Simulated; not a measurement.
# MgH2 (Pbcn): H_i (6-fold void), q = −1

Wanted: the geometry of H_i (6-fold void) at charge −1 in MgH2 (Pbcn), and the states that it brings. We take a cell of 96 host atoms with 1 H put in.

Method: plane-wave PAW DFT, PBEsol; relaxation and single points of a defect supercell at fixed charge in a uniform background.

## Step 1: Starting point

The cell holds 97 atoms: 32 Mg and 65 H. Cell: a = 8.952 Å, b = 10.787 Å, c = 9.789 Å, α = 90.0°, β = 90.0°, γ = 90.0°. It derives from MgH2 (space group Pbcn). Nearest the centre at fractional (0.000, 0.437, 0.375): H97 at 0.00 Å, H81 at 1.93 Å, H36 at 1.93 Å, H55 at 1.96 Å, H6 at 1.96 Å, H53 at 2.02 Å, H20 at 2.02 Å, Mg1 at 2.25 Å. The cell carries charge −1.

Known beforehand: the electronic dielectric constant, (4.23, 4.33, 4.34), and the static one, (11.82, 11.40, 11.83), from a response run on this crystal (DFPT, PBEsol) at that run's own cell.

The cell's shortest repeat is 9.0 Å.

## Step 2: Relaxation, PBEsol

Each atom starts 0.05 Å or so off its site in a random direction: a symmetric start keeps its symmetry, and would miss off-centre moves and Jahn–Teller distortions. Forces are taken at one point at (¼, ¼, ¼). The cell holds 1 electron more than the neutral one, with a uniform background that keeps it neutral on the whole.

Contents of qm1.relax/input.yaml:

```yaml
crystal:
  lattice:
    - [4.47603151, 0.0, 0.0]
    - [0.0, 5.39366888, 0.0]
    - [0.0, 0.0, 4.89464524]
  atoms:
    - { symbol: Mg, position: [0.5, 0.83046813, 0.75] }
    - { symbol: Mg, position: [0.0, 0.66953187, 0.25] }
    - { symbol: Mg, position: [0.5, 0.16953187, 0.25] }
    - { symbol: Mg, position: [0.0, 0.33046813, 0.75] }
    - { symbol: H, position: [0.72999586, 0.8939272, 0.42110026] }
    - { symbol: H, position: [0.22999586, 0.6060728, 0.57889974] }
    - { symbol: H, position: [0.77000414, 0.6060728, 0.92110026] }
    - { symbol: H, position: [0.27000414, 0.8939272, 0.07889974] }
    - { symbol: H, position: [0.72999586, 0.1060728, 0.92110026] }
    - { symbol: H, position: [0.22999586, 0.3939272, 0.07889974] }
    - { symbol: H, position: [0.77000414, 0.3939272, 0.42110026] }
    - { symbol: H, position: [0.27000414, 0.1060728, 0.57889974] }
  supercell: [2, 2, 2]
  defects: [{ interstitial: { symbol: H, position: [0.0, 0.43716, 0.375] } }]
total_charge: -1
basis:
  ecutwfc: 420
  xc_grid: 2
hamiltonian:
  xc: pbesol
kpoints:
  mp_grid: { grid: [1, 1, 1], shift: [0.25, 0.25, 0.25] }
scf:
  occupations: { method: fixed }
  max_iter: 100
output:
  forces: true
  charged_corrections: { epsilon: [4.23, 4.33, 4.34], static_epsilon: [11.82, 11.4, 11.83] }
relax:
  f_tol: 0.02
  max_steps: 80
  random_displacement: { amplitude: 0.05, seed: 9060 }
checkpoint:
  write: "../qm1.relax.run"
  compress: false
  write_wavefunctions: true
  write_every: 100000
```

Run with:

```
dft run input.yaml --threads 4 --pin off --max-ram 7536MiB --backend cpu --events-out ev --progress --plain --runs-dir out
```

Numbers of over 12 decimals in the logs are rounded to 6 here.

Output:

```text
[... repeated set-up lines and file paths are left out, and long positions are rounded to six places ...]
Engine: dft, aarch64-unknown-linux-gnu
Pseudopotentials: kind: paw
Pseudopotential: Mg, paw, valence charge 10, recommended cutoff 420 eV (normal), Mg.paw
Pseudopotential: H, paw, valence charge 1, recommended cutoff 420 eV (normal), H.paw
Functional definition: PBEsol
  exchange = pbesol_x
  correlation = pbesol_c
Crystal: 97 atoms, lattice volume = 945.341 Å³
Basis set: ecut = 420 eV, 18469 PW (Γ), exchange–correlation on 120×150×144 points (8 copies of the dense FFT grid, shifted against one another)
Bands: 290, of which v1, the nominal top of the filled ones, is band 193 counted from 1 (192 counted from 0)
Symmetry: 1 space group operations
k-points: 1
Non-local potential: Mg, projectors of the file, l = 0: 3, l = 1: 2, l = 2: 1
Non-local potential: H, projectors of the file, l = 0: 2, l = 1: 1
PAW form: soft (Blöchl's): semilocal exchange-correlation on the pseudo side does not see the compensation charge
PAW frozen core: Mg, regenerated for the run's functional, and the local potential with it (the file was generated under x = pbe(κ = 0.804, μ = 0.219515), c = pbe(β = 0.066725))
PAW one-centre angular grid: Mg, 110 points (default); XC on 64 Gauss nodes
PAW one-centre angular grid: H, 110 points (default); XC on 64 Gauss nodes
Initial density: superposition of atomic densities (neutral atoms scaled as one to the charged cell's electrons: chi_scale 0, normalization atom), corrected by the library's trained network
Initial wavefunctions: pseudopotential atomic-orbital guess
Functional: x = pbesol(κ = 0.804, μ = 0.123457), c = pbesol(β = 0.046)
SCF iter   1: F=—  HF=-62213.520817 eV  |F-HF|=—  |Δ(HF+E_count)|=         —  Δρ=1.28e-2  dr2=2.14e0  ethr=1.77e-3  ⟨swp⟩=5.0  Hψ=810  notcnv=0  defer=95
preconditioner: auto → Resta (q_TF=auto, 2.350 Å⁻¹)  ε∞=2.6  [insulator: Δε(μ)=1.994 eV  Ē_g=10.892 eV  n_scr=208 (ndim 8)  ℏωp=13.8 eV  f_vac=0.000  ε∞_Penn≈2.6]
SCF iter   2: F=—  HF=-62212.868575 eV  |F-HF|=—  |Δ(HF+E_count)|=   6.52e-1  Δρ=5.28e-3  dr2=2.55e-1  ethr=5.54e-4  ⟨swp⟩=3.0  Hψ=303  notcnv=0  defer=95
SCF iter   3: F=—  HF=-62212.799813 eV  |F-HF|=—  |Δ(HF+E_count)|=   6.88e-2  Δρ=1.52e-3  dr2=2.23e-2  ethr=6.59e-5  ⟨swp⟩=3.0  Hψ=455  notcnv=0  defer=95
SCF iter   4: F=—  HF=-62212.796884 eV  |F-HF|=—  |Δ(HF+E_count)|=   2.93e-3  Δρ=2.02e-4  dr2=1.05e-3  ethr=5.78e-6  ⟨swp⟩=2.0  Hψ=255  notcnv=0  defer=95
SCF iter   5: F=—  HF=-62212.796741 eV  |F-HF|=—  |Δ(HF+E_count)|=   1.43e-4  Δρ=9.58e-5  dr2=2.19e-4  ethr=2.72e-7  ⟨swp⟩=3.0  Hψ=280  notcnv=0  defer=95
SCF iter   6: F=-62212.796692 eV  HF=-62212.796697 eV  |F-HF|=5.27e-6  |Δ(HF+E_count)|=   4.42e-5  Δρ=2.20e-5  dr2=6.45e-6  ethr=2.59e-9  ⟨swp⟩=4.0  Hψ=840  notcnv=0
SCF 1 converged in 6 iterations: F = -62212.796692 eV  dr2 = 6.45e-6
  greatest PAW one-centre occupation: 1.000 electrons in one spin orbital (limit 2), on the Mg atom at site 15 (counted from 0), in its partial waves of l = 0
relax step   1: F+E_penalty+E_count = -62212.79669155 eV  Δ(F+E_penalty+E_count) = +0.000e0 eV  max|allowed force component| = 9.957e-1 eV/Å  Δτ_max = 0.0000 Å  (6 SCF iters, dr2 threshold 1.00e-5 eV, accepted)
[... the SCF cycles and remarks between the steps are left out from here to the last step ...]
relax step   2: F+E_penalty+E_count = -62214.01986585 eV  Δ(F+E_penalty+E_count) = -1.223e0 eV  max|allowed force component| = 3.778e-1 eV/Å  Δτ_max = 0.1949 Å  (5 SCF iters, dr2 threshold 6.20e-5 eV, accepted)
relax step   3: F+E_penalty+E_count = -62214.35893395 eV  Δ(F+E_penalty+E_count) = -3.391e-1 eV  max|allowed force component| = 2.857e-1 eV/Å  Δτ_max = 0.1954 Å  (5 SCF iters, dr2 threshold 8.92e-6 eV, accepted)
relax step   4: F+E_penalty+E_count = -62214.44344744 eV  Δ(F+E_penalty+E_count) = -8.451e-2 eV  max|allowed force component| = 5.343e-2 eV/Å  Δτ_max = 0.2000 Å  (5 SCF iters, dr2 threshold 1.18e-5 eV, accepted)
relax step   5: F+E_penalty+E_count = -62214.46653665 eV  Δ(F+E_penalty+E_count) = -2.309e-2 eV  max|allowed force component| = 9.672e-2 eV/Å  Δτ_max = 0.2000 Å  (6 SCF iters, accepted)
relax step   6: F+E_penalty+E_count = -62214.53498691 eV  Δ(F+E_penalty+E_count) = -6.845e-2 eV  max|allowed force component| = 8.422e-2 eV/Å  Δτ_max = 0.2000 Å  (5 SCF iters, dr2 threshold 5.85e-7 eV, accepted)
relax step   7: F+E_penalty+E_count = -62214.57873705 eV  Δ(F+E_penalty+E_count) = -4.375e-2 eV  max|allowed force component| = 8.874e-2 eV/Å  Δτ_max = 0.1955 Å  (5 SCF iters, dr2 threshold 5.38e-6 eV, accepted)
relax step   8: F+E_penalty+E_count = -62214.59131979 eV  Δ(F+E_penalty+E_count) = -1.258e-2 eV  max|allowed force component| = 2.896e-2 eV/Å  Δτ_max = 0.1106 Å  (5 SCF iters, dr2 threshold 5.97e-6 eV, accepted)
relax step   9: F+E_penalty+E_count = -62214.60035865 eV  Δ(F+E_penalty+E_count) = -9.039e-3 eV  max|allowed force component| = 2.723e-2 eV/Å  Δτ_max = 0.2000 Å  (6 SCF iters, accepted)
relax step  10: F+E_penalty+E_count = -62214.60585360 eV  Δ(F+E_penalty+E_count) = -5.495e-3 eV  max|allowed force component| = 3.008e-2 eV/Å  Δτ_max = 0.0753 Å  (5 SCF iters, accepted)
relax step  11: F+E_penalty+E_count = -62214.62374754 eV  Δ(F+E_penalty+E_count) = -1.789e-2 eV  max|allowed force component| = 7.157e-2 eV/Å  Δτ_max = 0.1973 Å  (5 SCF iters, dr2 threshold 8.00e-7 eV, accepted)
relax step  12: F+E_penalty+E_count = -62214.64448940 eV  Δ(F+E_penalty+E_count) = -2.074e-2 eV  max|allowed force component| = 7.153e-2 eV/Å  Δτ_max = 0.1946 Å  (5 SCF iters, dr2 threshold 5.12e-6 eV, accepted)
relax step  13: F+E_penalty+E_count = -62214.65408932 eV  Δ(F+E_penalty+E_count) = -9.600e-3 eV  max|allowed force component| = 1.700e-1 eV/Å  Δτ_max = 0.1950 Å  (5 SCF iters, dr2 threshold 5.11e-6 eV, accepted)
relax step  14: F+E_penalty+E_count = -62214.67024754 eV  Δ(F+E_penalty+E_count) = -1.616e-2 eV  max|allowed force component| = 1.999e-2 eV/Å  Δτ_max = 0.0606 Å  (4 SCF iters, dr2 threshold 2.89e-5 eV, accepted)
iter 1 solved again at ethr=7.68e-10 eV; its pass at ethr=3.10e-3 eV (dr2=2.96e-6 eV) is discarded
SCF iter   1: F=—  HF=-62214.670120 eV  |F-HF|=—  |Δ(HF+E_count)|=         —  Δρ=1.84e-5  dr2=2.97e-6  ethr=7.68e-10  ⟨swp⟩=1.0  Hψ=657  notcnv=0  defer=92
SCF iter   2: F=—  HF=-62214.670247 eV  |F-HF|=—  |Δ(HF+E_count)|=   1.27e-4  Δρ=1.09e-5  dr2=1.08e-6  ethr=7.68e-10  ⟨swp⟩=2.0  Hψ=320  notcnv=0  defer=92
SCF iter   3: F=-62214.670248 eV  HF=-62214.670248 eV  |F-HF|=6.14e-9  |Δ(HF+E_count)|=   4.52e-7  Δρ=1.37e-6  dr2=1.97e-8  ethr=2.59e-11  ⟨swp⟩=3.0  Hψ=758  notcnv=0
SCF 15 converged in 3 iterations: F = -62214.670248 eV  dr2 = 1.97e-8
relax step  15: F+E_penalty+E_count = -62214.67024789 eV  Δ(F+E_penalty+E_count) = -3.545e-7 eV  max|allowed force component| = 1.982e-2 eV/Å  Δτ_max = 0.0000 Å  (3 SCF iters, accepted)
NSCF: frozen V_eff on 1 k-points
the band table was solved once a step of the walk had ended and its energy, with any forces and stress, was formed, with the checks that follow a solve (1301 applications of the Hamiltonian). They found nothing against the state; [...]
SCF converged after 3 iterations
Free energy (F): -62214.670248 eV
Harris-Foulkes:  -62214.670248 eV  (|F-HF|=6.14e-9)
Internal energy: -62214.670248 eV  (E = F + TS)
E sigma→0 (E₀):  -62214.670248 eV
Fermi energy:    3.218018 eV
--- Per-component energies (eV) ---
  E_band       = -11868.388863
  E_kinetic    = 3333.208144
  E_local      = -54499.285909  (includes V_loc(G=0)·N_el)
  E_nonlocal   = 3156.747605
  E_hartree    = 19495.516483
  E_xc         = -1513.114419
  E_vxc        = -1966.840263  (∫ρ·V_xc dr)
  E_paw        = -9023.379383  (= ΣΔE_a)
  E_vpaw       = -883.171430  (= ΣTr[D̂ρ^β])
  E_aug_tail   = -0.080111  (compensation charges beyond the density's cutoff)
  E_ewald      = -23166.166250
  E_core_change = 1.883593  (= ΣΔE_core)
  E_smearing   = -0.000000  (= −TS)
  E_closure    = -0.000000  (closes the sum)
  E_deformation_potential = -10.380796  (in the stress; not in F)
  Σ components = -62214.670248   (vs F -62214.670248, Δ=0.00e0)
--- Forces (eV/Å), atoms counted from 1 ---
  atom   1  Mg     0.00359202    -0.00838789    -0.01388178
  atom   2  Mg     0.00437761     0.00300170     0.00329239
  [... 3 atoms left out ...]
  atom   6  H     -0.00093913     0.00038759     0.00381996
  [... 13 atoms left out ...]
  atom  20  H      0.00501773    -0.00733779     0.00693341
  [... 7 atoms left out ...]
  atom  28  Mg     0.01333304    -0.01141458    -0.00025995
  [... 7 atoms left out ...]
  atom  36  H      0.00320246    -0.00241916    -0.00781217
  [... 12 atoms left out ...]
  atom  49  Mg    -0.00871869     0.00017981    -0.00355706
  [... 3 atoms left out ...]
  atom  53  H     -0.00163789     0.00175525     0.00322882
  [... 1 atom left out ...]
  atom  55  H      0.00374027     0.00049610     0.00287217
  [... 25 atoms left out ...]
  atom  81  H     -0.00012239    -0.00550224     0.00154224
  [... 15 atoms left out ...]
  atom  97  H     -0.00094312     0.00663604    -0.00440266
  max |Σ_I F_I| component: 6.53e-5 eV/Å
--- Charged-cell corrections in eV (Makov–Payne, q = -1.000 e, ε = [11.820, 11.400, 11.830]) ---
  F (periodic)     = -62214.670248  (uncorrected; the corrections below are reported, never added to it)
  E_corr1          = +0.176251  (monopole, q²α_M/2ε̄L, of the cell on which ε is isotropic)
  F Makov-Payne    = -62214.493997  (F + E_corr1; no measured alignment; for a localised charge, not one spread in a band: unchecked)
  no potential alignment in this run, which stands beside a crystal: run the host's input off dft write-host-input, and read the two finished runs by dft place-levels (neither reads a slab, a wire or a sheet, whose cell leaves a vacuum)
--- Band table (eV) ---
  k-point 0: bands = ["-71.2064", "-71.1872", "-71.1788", "-71.1543", [... 282 left out ...] "13.2217", "13.3764", "13.4317", "13.4961"]
--- Relaxed structure (15 steps of the walk, 15 accepted, 0 SCFs on fresh bases) ---
  F+E_penalty+E_count = -62214.67024789 eV   max|allowed force component| = 1.982e-2 eV/Å
  atoms:
    - { symbol: Mg, position: [0.239040, 0.415784, 0.381173] }
    - { symbol: Mg, position: [-0.001238, 0.335916, 0.120986] }
    [... 3 atoms left out ...]
    - { symbol: H, position: [0.112574, 0.302858, 0.285983] }
    [... 13 atoms left out ...]
    - { symbol: H, position: [0.246788, 0.390254, 0.610354] }
    [... 7 atoms left out ...]
    - { symbol: Mg, position: [0.002828, 0.653083, 0.381002] }
    [... 7 atoms left out ...]
    - { symbol: H, position: [0.130850, 0.552419, 0.276166] }
    [... 12 atoms left out ...]
    - { symbol: Mg, position: [0.744265, 0.413360, 0.376942] }
    [... 3 atoms left out ...]
    - { symbol: H, position: [0.861521, 0.444823, 0.211024] }
    [... 1 atom left out ...]
    - { symbol: H, position: [0.882953, 0.303752, 0.462785] }
    [... 25 atoms left out ...]
    - { symbol: H, position: [0.835307, 0.564966, 0.448885] }
    [... 15 atoms left out ...]
    - { symbol: H, position: [0.074689, 0.486582, 0.493707] }
```

The job ended after 2.2 min (4 threads of Arm Neoverse V1, shared host; peak memory 1.7 GiB; 8.1 min of CPU time).

Step by step:

| step | energy less that of the first step (eV) | largest force component (eV/Å) |
| --- | --- | --- |
| 1 | 0.0000 | 0.9957 |
| 2 | -1.2232 | 0.3778 |
| 3 | -1.5622 | 0.2857 |
| 4 | -1.6468 | 0.0534 |
| 5 | -1.6698 | 0.0967 |
| 6 | -1.7383 | 0.0842 |
| 7 | -1.7820 | 0.0887 |
| 8 | -1.7946 | 0.0290 |
| 9 | -1.8037 | 0.0272 |
| 10 | -1.8092 | 0.0301 |
| 11 | -1.8271 | 0.0716 |
| 12 | -1.8478 | 0.0715 |
| 13 | -1.8574 | 0.1700 |
| 14 | -1.8736 | 0.0200 |
| 15 | -1.8736 | 0.0198 |

The atoms that moved most (Å, from the sites as typed, ahead of the random displacement, the mean shift of all atoms taken out):

| atom | dx | dy | dz | length |
| --- | --- | --- | --- | --- |
| H97 | 0.668 | 0.532 | 1.163 | 1.443 |
| H20 | 1.000 | -0.613 | 0.695 | 1.364 |
| H17 | 0.405 | 0.350 | 0.382 | 0.657 |
| H81 | -0.267 | 0.127 | -0.113 | 0.316 |
| Mg62 | -0.242 | 0.113 | -0.033 | 0.269 |
| Mg14 | 0.183 | 0.129 | -0.043 | 0.227 |
| H7 | 0.061 | 0.012 | -0.188 | 0.198 |
| H96 | 0.159 | 0.096 | 0.043 | 0.191 |

The largest force component ends at 0.0198 eV/Å, within the tolerance of 0.02 eV/Å. The energy fell by 1.87 eV, counted from the randomly displaced start.

Neighbours of H97 at the end:

| atom | distance (Å) |
| --- | --- |
| Mg1 | 1.990 |
| Mg14 | 2.012 |
| H20 | 2.181 |
| Mg28 | 2.204 |
| Mg39 | 2.220 |
| H36 | 2.300 |
| H81 | 2.345 |
| H46 | 2.430 |

(Part 1 of 2 ends here.)

[Logs are printed without paths, hosts, clocks, repeated set-up lines and the standing remarks that a program may print on its own settings, such as how far it seeks lower states.]

[Hosts, paths, dates, database ids (printed as entryN), source tags and the programs' standing remarks are cut or masked in the printed files.]

[A defect's name tells the site on which it was built; relaxed atoms can leave that site.]

[For some hosts the program warned that the k-mesh of the response run may be too coarse for force constants and the static dielectric constant; such warnings are not shown here.]
